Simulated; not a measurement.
# GaS (layers cut from the bulk crystal): band gap by G0W0 on PBE, part 2 of 2

Aim: the quasiparticle gap of GaS (layers cut from the bulk crystal), starting from PBE.

PBE, then G0W0 on it, plane waves, PAW. Known limits of the many-body steps: finite bands, screening cutoff and k mesh; no spin-orbit coupling in G0W0; d shells not analysed; screening cutoff under 40 eV in some runs.

So far. Step 3 (Bands along the symmetry lines): Over mesh and path the gap is 2.537 eV, from k = (0.100, 0.100, 0.000) to k = (0.500, 0.000, 0.000). The least direct gap found is 2.713 eV, at k = Γ. On the 6×6×1 mesh alone the same run gives 2.543 eV, so that mesh misses an edge of PBE: 2.543 − 2.537 = +0.006 eV.

### Step 4. The quasiparticle correction

G0W0 replaces the xc potential by a self-energy built once from the orbitals of the start. Levels are corrected in the window of bands that the input names, at points of the mesh.

This step: G0W0 on PBE, plane waves, PAW; PAW set soft_1.

input.yaml

```yaml
crystal:
  lattice:
    - [3.5916923654, 0.0, 0.0]
    - [-1.7958461827, 3.110496831, 0.0]
    - [0.0, 0.0, 32.5]
  atoms:
    - { symbol: S, position: [0.6666666667, 0.3333333333, 0.4286918866] }
    - { symbol: Ga, position: [0.3333333333, 0.6666666667, 0.4623077254] }
    - { symbol: Ga, position: [0.3333333333, 0.6666666667, 0.5376922746] }
    - { symbol: S, position: [0.6666666667, 0.3333333333, 0.5713081134] }
  periodic: [true, true, false]
kpoints:
  mp_grid: { grid: [6, 6, 1] }
hamiltonian:
  xc: pbe
  pseudopotentials: { kind: paw, paw: { folder: soft_1 } }
scf:
  occupations: { method: fixed }
  convergence: { dr2_threshold: 1.0e-10 }
gw:
  n_empty_bands: 291
  ecut_chi: 50.0
  qp_bands: [v2, c2]
  qp_kpoints: band_edges
  screening: { model: contour_deformation }
```

Started as:

```sh
$ dft run input.yaml --threads 4 --pin off --max-ram 17510MiB --backend cpu --events-out ev --progress --plain --runs-dir out
```

Numbers of over 12 decimals in the logs are rounded to 6 here.

The program printed:

```text
[...]
Crystal: 4 atoms, lattice volume = 363.088 Å³
Basis set: ecut = 420 eV, 6985 PW (Γ)
Bands: 23, of which v1, the nominal top of the filled ones, is band 19 counted from 1 (18 counted from 0)
Symmetry: 12 space group operations
[...]
k-points: 7 of 36 (time reversal used)
[...]
SCF iter   1: F=—  HF=-9373.233673 eV  |F-HF|=—  |Δ(HF+E_count)|=         —  Δρ=2.13e-2  dr2=1.88e0  ethr=3.10e-3  ⟨swp⟩=7.0  Hψ=854  notcnv=0  defer=14
[...]
SCF iter  11: F=-9372.788228 eV  HF=-9372.788228 eV  |F-HF|=4.00e-11  |Δ(HF+E_count)|=  1.75e-10  Δρ=4.00e-8  dr2=7.34e-12  ethr=1.00e-12  ⟨swp⟩=14.0  Hψ=1018  notcnv=0
SCF 1 converged in 11 iterations: F = -9372.788228 eV  dr2 = 7.34e-12
[...]
G₀W₀ screening: q 1/7
[... further progress lines ...]
SCF converged after 11 iterations
Free energy (F): -9372.788228 eV
[...]
Internal energy: -9372.788228 eV  (E = F + TS)
E sigma→0 (E₀):  -9372.788228 eV
Fermi energy:    -6.268082 eV
[...]
--- Band table (eV; the first three rows and the last of 7) ---
  k-point 0: bands = [... 15 lower, -7.0780, -6.9811, -6.9811, -6.3725, -3.6594, -2.5907, -0.8715, -0.8715]
  k-point 1: bands = [... 15 lower, -8.2766, -7.4712, -7.3319, -6.2681, -2.7135, -2.3524, -0.9696, -0.4808]
  k-point 2: bands = [... 15 lower, -8.3849, -8.1052, -7.9092, -6.6950, -3.4966, -3.0297, -1.0816, -0.9918]
  k-point 6: bands = [... 15 lower, -9.9873, -8.4445, -7.8152, -7.6160, -3.5174, -2.3695, -1.2677, -0.4641]
--- G₀W₀: contour deformation, 6 samples at zero and on the imaginary axis and 2 off it, 36 q-points, 291 empty bands' worth ---
  eigenvalues of the whole cell's RPA ε∞ on this k-mesh (on a slab, of 1 + 4πα/V) = 1.1883, 2.4164, 2.4164; static W/v taken at q = 0 is 0.583763
  gw.qp_kpoints: band_edges: 7 of 7 stored k-points solved, in 1 pass; an edge of the gap read off the rows below is read off those points alone
    ik  band        ε_KS         Σx   Σc(E_QP)       V_xc       Z   E_QP_lin       E_QP  E_QP is
     0    18     -6.9811   -19.1823     2.1486   -16.5144  0.7571    -7.5050    -7.5003  root
     0    19     -6.3725   -16.3634     1.7012   -14.0174  0.7631    -7.0245    -7.0173  root
     0    20     -3.6594   -10.0089    -3.2656   -14.2962  0.7885    -2.6220    -2.6377  root
     0    21     -2.5907    -8.6783    -3.6410   -13.3136  0.7883    -1.5793    -1.5965  root
     1    18     -7.3319   -18.9498     2.2319   -16.1611  0.7542    -7.8943    -7.8886  root
     1    19     -6.2681   -16.6288     1.7011   -14.3116  0.7639    -6.8905    -6.8842  root
     1    20     -2.7135   -10.4492    -3.4522   -15.0432  0.7763    -1.5476    -1.5717  root
     1    21     -2.3524    -7.6690    -3.6397   -12.1966  0.7839    -1.4494    -1.4646  root
     2    18     -7.9092   -18.6847     2.4038   -15.6709  0.7485    -8.5268    -8.5191  root
     2    19     -6.6950   -16.6890     1.7485   -14.3230  0.7613    -7.3192    -7.3125  root
     2    20     -3.4966    -7.6792    -3.2620   -11.6186  0.7902    -2.8123    -2.8193  root
     2    21     -3.0297    -9.6859    -3.4221   -14.2133  0.7804    -1.9033    -1.9244  root
     3    18     -8.0844   -17.8265     2.7317   -14.4387  0.7279    -8.7531    -8.7404  root
     3    19     -7.4620   -15.9680     1.8292   -13.4435  0.7573    -8.1673    -8.1573  root
     3    20     -3.7251    -8.2948    -3.1307   -12.0540  0.7883    -3.0909    -3.0967  root
     3    21     -3.4711    -9.5465    -3.2808   -13.8937  0.7847    -2.3865    -2.4047  root
     4    18     -8.2224   -18.2977     2.4159   -15.2429  0.7450    -8.8705    -8.8612  root
     4    19     -6.4222   -16.8767     1.7363   -14.5400  0.7627    -7.0287    -7.0227  root
     4    20     -2.5116    -8.1389    -3.4277   -12.3377  0.7793    -1.7293    -1.7406  root
     4    21     -2.2549   -10.8355    -3.6171   -15.7157  0.7663    -0.9567    -0.9917  root
     5    18     -8.0071   -17.9064     2.7244   -14.5108  0.7297    -8.6911    -8.6782  root
     5    19     -7.1725   -16.3844     1.8125   -13.9160  0.7594    -7.8366    -7.8284  root
     5    20     -3.1572    -8.2454    -3.1815   -12.0547  0.7825    -2.5230    -2.5294  root
     5    21     -2.6418   -10.0405    -3.4427   -14.6564  0.7753    -1.4425    -1.4685  root
     6    18     -7.8152   -18.0227     2.6939   -14.6727  0.7320    -8.4825    -8.4712  root
     6    19     -7.6160   -15.8838     1.7584   -13.4355  0.7626    -8.3149    -8.3058  root
     6    20     -3.5174    -7.3672    -3.1399   -11.0563  0.7878    -2.9636    -2.9682  root
     6    21     -2.3695   -10.0417    -3.5550   -14.7971  0.7733    -1.1398    -1.1690  root
```

The job ended after 2 min (4 threads of Arm Neoverse V2, shared host; peak memory 2.8 GiB).

Numbers from this step:

- bands summed: 310
- plane waves in the screening matrix: 277
- q-points in the mesh: 36
- G0W0 gap over the corrected points: 3.788 eV
- k of the valence top: 0, 0.1667, 0
- k of the conduction bottom: 0, -0.5, 0
- starting gap on the mesh: 2.543 eV
- Z at the valence top: 0.7639
- Z at the conduction bottom: 0.7883
- least direct G0W0 gap over the corrected points: 4.380 eV

Over all 7 irreducible mesh points the G0W0 gap is 3.788 eV, from k = (0.000, 0.167, 0.000) to k = (0.000, -0.500, 0.000). The PBE gap of this run on the mesh is 2.543 eV. The two states that bound the G0W0 gap lie that far apart at the start, so the correction of the gap is 3.788 − 2.543 = +1.245 eV.

Labels follow the order of the start: v1 is the top filled band, c1 the lowest empty one; levels that stay degenerate share a row, the window can cut a multiplet, doubted levels are not marked in this list, bands outside the window were not corrected, and the list may be a part of the corrected levels. The levels before and after the correction (eV, zero at the valence-band top of each column):

|  | conduction bottom | valence top |
| --- | --- | --- |
| Kohn-Sham | 2.54 | 0.00 |
| G0W0 | 3.79 | 0.00 |

|  | level | occupation | energy (eV) |
| --- | --- | --- | --- |
| Kohn-Sham | (0 0.167 0) v2 | 2 | -1.064 |
| Kohn-Sham | (0 0.167 0) v1 | 2 | 0.000 |
| Kohn-Sham | (0 0.167 0) c1 | 0 | 3.555 |
| Kohn-Sham | (0 0.167 0) c2 | 0 | 3.916 |
| Kohn-Sham | (0 -0.5 0) v2 | 2 | -1.816 |
| Kohn-Sham | (0 -0.5 0) v1 | 2 | -1.194 |
| Kohn-Sham | (0 -0.5 0) c1 | 0 | 2.543 |
| Kohn-Sham | (0 -0.5 0) c2 | 0 | 2.797 |
| G0W0 | (0 0.167 0) v2 | 2 | -1.004 |
| G0W0 | (0 0.167 0) v1 | 2 | 0.000 |
| G0W0 | (0 0.167 0) c1 | 0 | 5.313 |
| G0W0 | (0 0.167 0) c2 | 0 | 5.420 |
| G0W0 | (0 -0.5 0) v2 | 2 | -1.856 |
| G0W0 | (0 -0.5 0) v1 | 2 | -1.273 |
| G0W0 | (0 -0.5 0) c1 | 0 | 3.788 |
| G0W0 | (0 -0.5 0) c2 | 0 | 4.479 |

The parts of the quasiparticle energy for the two states that bound the G0W0 gap, in eV on the run's own scale (QP = start + Σx + Σc − Vxc, with Σc at the quasiparticle energy):

| edge | k | band | start | Σx | Σc | Vxc | Z | QP |
| --- | --- | --- | --- | --- | --- | --- | --- | --- |
| valence top | (0.000, 0.167, 0.000) | 19 | −6.268 | −16.629 | 1.701 | −14.312 | 0.764 | −6.884 |
| conduction bottom | (0.000, -0.500, 0.000) | 20 | −3.725 | −8.295 | −3.131 | −12.054 | 0.788 | −3.097 |

### Step 5. Spin-orbit coupling

This run has two-component orbitals with spin-orbit coupling.

This step: DFT, PBE with spin-orbit coupling, plane waves, PAW; PAW set soft_1.

input.yaml

```yaml
crystal:
  lattice:
    - [3.5916923654, 0.0, 0.0]
    - [-1.7958461827, 3.110496831, 0.0]
    - [0.0, 0.0, 32.5]
  atoms:
    - { symbol: S, position: [0.6666666667, 0.3333333333, 0.4286918866] }
    - { symbol: Ga, position: [0.3333333333, 0.6666666667, 0.4623077254] }
    - { symbol: Ga, position: [0.3333333333, 0.6666666667, 0.5376922746] }
    - { symbol: S, position: [0.6666666667, 0.3333333333, 0.5713081134] }
  periodic: [true, true, false]
kpoints:
  mp_grid: { grid: [6, 6, 1] }
  band_path:
    path:
      - [0.0, 0.0, 0.0]
      - [0.5, 0.0, 0.0]
      - [0.3333333333, 0.3333333333, 0.0]
      - [0.1, 0.1, 0.0]
    npoints: 1
hamiltonian:
  xc: pbe
  pseudopotentials: { kind: paw_fr, paw: { folder: soft_1 } }
scf:
  occupations: { method: fixed }
  n_extra_bands: 10
magnetization:
  noncollinear: true
  spin_orbit: true
output:
  eigenvalues: true
  forces: true
  stress: true
```

The program printed:

```text
[...]
non-collinear run that drives no moment, with spin-orbit: no starting moment large enough to seed its density (crystal.atoms[].spin), no starting occupations that ask for one, no magnetisation constraint and no magnetic field, so the semilocal B_xc is pinned to zero
Crystal: 4 atoms, lattice volume = 363.088 Å³
Basis set: ecut = 420 eV, 6985 PW (Γ), exchange–correlation on 50×50×450 points (8 copies of the dense FFT grid, shifted against one another)
Bands: 48, of which v1, the nominal top of the filled ones, is band 38 counted from 1 (37 counted from 0)
Symmetry: 12 space group operations + 12 with time reversal
[...]
k-points: 7 of 36 (time reversal used)
Projection manifold: j_resolved (fully-relativistic pseudo-atomic orbitals)
[...]
SCF iter   1: F=—  HF=-9373.399079 eV  |F-HF|=—  |Δ(HF+E_count)|=         —  Δρ=2.13e-2  dr2=1.88e0  dr2_m=0.00e0 (ungated)  ethr=3.10e-3  |M|=0.00e0 ∫|m|=0.00e0 μB  |m|>n=0.0e0 m-floor=0.0e0 τ_xc=0.0e0  β_m=0.30  ⟨swp⟩=7.3  Hψ=1792  notcnv=0  defer=42
[...]
spin=Noncollinear: Resta preconditioning applied to the charge; magnetization (m_x, m_y, m_z) channels mix plain (no charge-response kernel on spin).
SCF iter   2: F=—  HF=-9373.023499 eV  |F-HF|=—  |Δ(HF+E_count)|=   3.76e-1  Δρ=1.38e-2  dr2=5.20e-1  dr2_m=0.00e0 (ungated)  ethr=3.10e-3  |M|=0.00e0 ∫|m|=0.00e0 μB  |m|>n=0.0e0 m-floor=0.0e0 τ_xc=0.0e0  β_m=0.44  ⟨swp⟩=3.9  Hψ=579  notcnv=0  defer=42
[...]
SCF iter   9: F=-9372.959139 eV  HF=-9372.959139 eV  |F-HF|=2.09e-8  |Δ(HF+E_count)|=   1.27e-7  Δρ=2.49e-6  dr2=2.28e-8  dr2_m=0.00e0 (ungated)  ethr=2.63e-10  |M|=0.00e0 ∫|m|=0.00e0 μB  |m|>n=0.0e0 m-floor=0.0e0 τ_xc=0.0e0  ⟨swp⟩=25.9  Hψ=2816  notcnv=0
SCF 1 converged in 9 iterations: F = -9372.959139 eV  dr2 = 2.28e-8
[...]
SCF converged after 9 iterations
Magnetization: |M| = 0.0000 μB,  M = (+0.0000, +0.0000, +0.0000) μB
Absolute magnetization: 0.0000 μB (∫|m|)
  site 0: m = (+0.0000, +0.0000, +0.0000) μB, |m| = 0.0000 μB  (R = 0.97 Å)
  site 1: m = (+0.0000, +0.0000, +0.0000) μB, |m| = 0.0000 μB  (R = 0.97 Å)
  site 2: m = (+0.0000, +0.0000, +0.0000) μB, |m| = 0.0000 μB  (R = 0.97 Å)
  site 3: m = (+0.0000, +0.0000, +0.0000) μB, |m| = 0.0000 μB  (R = 0.97 Å)
Free energy (F): -9372.959139 eV
[...]
Internal energy: -9372.959139 eV  (E = F + TS)
E sigma→0 (E₀):  -9372.959139 eV
Fermi energy:    -6.266958 eV
[...]
--- Forces (eV/Å), atoms counted from 1 ---
  atom   1  S      0.00000000     0.00000000    -0.07769519
  atom   2  Ga     0.00000000     0.00000000    -0.05627995
  atom   3  Ga     0.00000000     0.00000000     0.05627995
  atom   4  S      0.00000000     0.00000000     0.07769519
  max |Σ_I F_I| component: 9.95e-17 eV/Å
--- 2D stress c σ (N/m, compression-positive) ---
        1.309318       0.000000       0.000000
        0.000000       1.309318       0.000000
        0.000000       0.000000       0.000000
  P = ½ c Tr σ = 1.3093 N/m
--- Band table (eV; the first three rows and the last of 7) ---
  k-point 0: bands = [... 34 lower, -6.9460, -6.9460, -6.3691, -6.3691, -3.6590, -3.6590, -2.5922, -2.5922, ... 6 higher]
  k-point 1: bands = [... 34 lower, -7.3324, -7.3324, -6.2670, -6.2670, -2.7132, -2.7132, -2.3540, -2.3540, ... 6 higher]
  k-point 2: bands = [... 34 lower, -7.9099, -7.9099, -6.6942, -6.6942, -3.4966, -3.4966, -3.0293, -3.0293, ... 6 higher]
  k-point 6: bands = [... 34 lower, -7.8225, -7.8081, -7.6259, -7.6061, -3.5270, -3.5067, -2.3825, -2.3556, ... 6 higher]
  ° read free of the cell's end (the report's vacuum.weakly_bound_levels)
```

It took 15 s on 4 threads; peak memory 1.6 GiB.

This step gave:

```
gap                             : 2.535 eV
valence top at                  : k = (0.100, 0.100, 0.000)
conduction bottom at            : M
least direct gap                : 2.710 eV
cell height                     : 32.5 Å
thickness between outer atoms   : 4.635 Å
ionisation potential (top face) : 6.260 eV
electron affinity (top face)    : 3.725 eV
```

Over mesh and listed points the gap is 2.535 eV, from k = (0.100, 0.100, 0.000) to k = (0.500, 0.000, 0.000). The least direct gap found is 2.710 eV, at k = Γ. On the 6×6×1 mesh alone the same run gives 2.542 eV, so that mesh misses an edge of PBE+SOC: 2.542 − 2.535 = +0.007 eV. PBE+SOC against PBE: 2.535 − 2.537 = −0.002 eV, with the same mesh, set of files (read in its fully relativistic form for the spin-orbit run) and cutoff, and both edges at the same k points. The spin-orbit run sees mesh and listed points alone, so its gap is an upper bound: the coupling can move an edge off these points, the more so as this crystal has no centre of inversion, and the change over the zone, its sign included where it is small, is not known.

### Step 6. The runs together

Each gap is the least one over the points named; times are wall times on shared hosts, not benchmarks. A G0W0 time includes the run's own self-consistent start. Runs with listed points see these and the mesh alone, so an edge that moves elsewhere is missed. Rows marked * are further runs, not shown as steps, whose inputs differ from the G0W0 step on the same start in the columns given; solver thresholds can differ too. Symmetry makes (0.500, 0.000, 0.000) and (0.000, -0.500, 0.000) one point.

| level | mesh | files, cutoff | bands summed, screening | points | gap (eV) | valence top | conduction bottom | least direct gap (eV) | time |
| --- | --- | --- | --- | --- | --- | --- | --- | --- | --- |
| PBE | 6×6×1 | soft_1 PAW, 420 eV | - | mesh and path | 2.537 | (0.100, 0.100, 0.000) | (0.500, 0.000, 0.000) | 2.713 | 4.7 s |
| PBE+SOC | 6×6×1 | soft_1 PAW, 420 eV | - | mesh and listed points | 2.535 | (0.100, 0.100, 0.000) | (0.500, 0.000, 0.000) | 2.710 | 15 s |
| G0W0@PBE* | 6×6×1 | soft_1 PAW, 420 eV | 141, 28 eV | all 7 irreducible mesh points | 3.723 | (0.000, 0.167, 0.000) | (0.000, -0.500, 0.000) | 4.390 | 33 s |
| G0W0@PBE | 6×6×1 | soft_1 PAW, 420 eV | 310, 50 eV | all 7 irreducible mesh points | 3.788 | (0.000, 0.167, 0.000) | (0.000, -0.500, 0.000) | 4.380 | 2 min |

### Step 7. What came out

| Item | Value |
| --- | --- |
| PBE gap over mesh and path | 2.537 eV, from k = (0.100, 0.100, 0.000) to k = (0.500, 0.000, 0.000) |
| G0W0@PBE gap over all 7 irreducible mesh points | 3.788 eV, from k = (0.000, 0.167, 0.000) to k = (0.000, -0.500, 0.000) |
| PBE+SOC gap over mesh and listed points | 2.535 eV |
| GW settings | 6×6×1 mesh, 291 empty bands, screening to 50 eV, PAW set soft_1 files |
| known limits | finite bands, screening cutoff and k mesh; no spin-orbit coupling in G0W0; d shells not analysed; screening cutoff under 40 eV in some runs |

In words: Over all 7 irreducible mesh points the G0W0 gap is 3.788 eV, from k = (0.000, 0.167, 0.000) to k = (0.000, -0.500, 0.000). The PBE gap of this run on the mesh is 2.543 eV. The two states that bound the G0W0 gap lie that far apart at the start, so the correction of the gap is 3.788 − 2.543 = +1.245 eV. The valence state moves by −6.884 − (−6.268) = −0.616 eV and the conduction state by −3.097 − (−3.725) = +0.628 eV, on the run's own scale; with 141 bands the edge states move by −0.370 and +0.810 eV, so the split between the edges depends on the bands and cutoff. Over mesh and path, PBE puts the valence top at k = (0.100, 0.100, 0.000), where no G0W0 correction was computed. The G0W0 gap over the whole zone is therefore not known from this run; at its settings it can only be equal to or under the 3.788 eV found, and no correction is carried over from another point. For the start itself the gap is 2.537 eV over mesh and path and 2.543 eV on the mesh of the G0W0 run. From 141 bands and 28 eV to 310 bands and 50 eV the gap moves by 3.788 − 3.723 = +0.065 eV; bands and screening cutoff rise together, so their parts are not told apart. Two runs can't test a law of convergence, so the limit is not known. PBE+SOC against PBE: 2.535 − 2.537 = −0.002 eV, with the same mesh, set of files (read in its fully relativistic form for the spin-orbit run) and cutoff, and both edges at the same k points. The spin-orbit run sees mesh and listed points alone, so its gap is an upper bound: the coupling can move an edge off these points, the more so as this crystal has no centre of inversion, and the change over the zone, its sign included where it is small, is not known. What spin-orbit coupling does to the G0W0 levels was not computed, so no sum with the G0W0 gap is formed. The G0W0 runs are scalar-relativistic. One-shot GW is known to converge slowly in bands for compounds with shallow d shells. The cell holds Ga; the filling of the d shell and its place against the gap were not analysed here. No pair of G0W0 runs that differ in the mesh alone is shown (6×6×1 is a supercell whose nearest images lie 22 Å apart), so the error from the mesh is not known here. G0W0 is shown with one set of atomic data (soft_1 PAW), so the error from the files is not known here. A screening cutoff under 40 eV is crude: G0W0@PBE with 141 bands at 28 eV.

[Paths, hosts, dates, memory and timing lines, banners, echoed tables and standing remarks are left out of the program output.]

[Logs are printed without paths, hosts, clocks, repeated set-up lines and the standing remarks that a program may print on its own settings, such as how far it seeks lower states.]

[Runs of the session that timed out or met a known fault of the program may be left out.]

[Cells called generated may have been cut or substituted from an entry of the Crystallography Open Database or the Materials Project.]

[Hosts, paths, dates, database ids (printed as entryN), source tags and the programs' standing remarks are cut or masked in the printed files.]
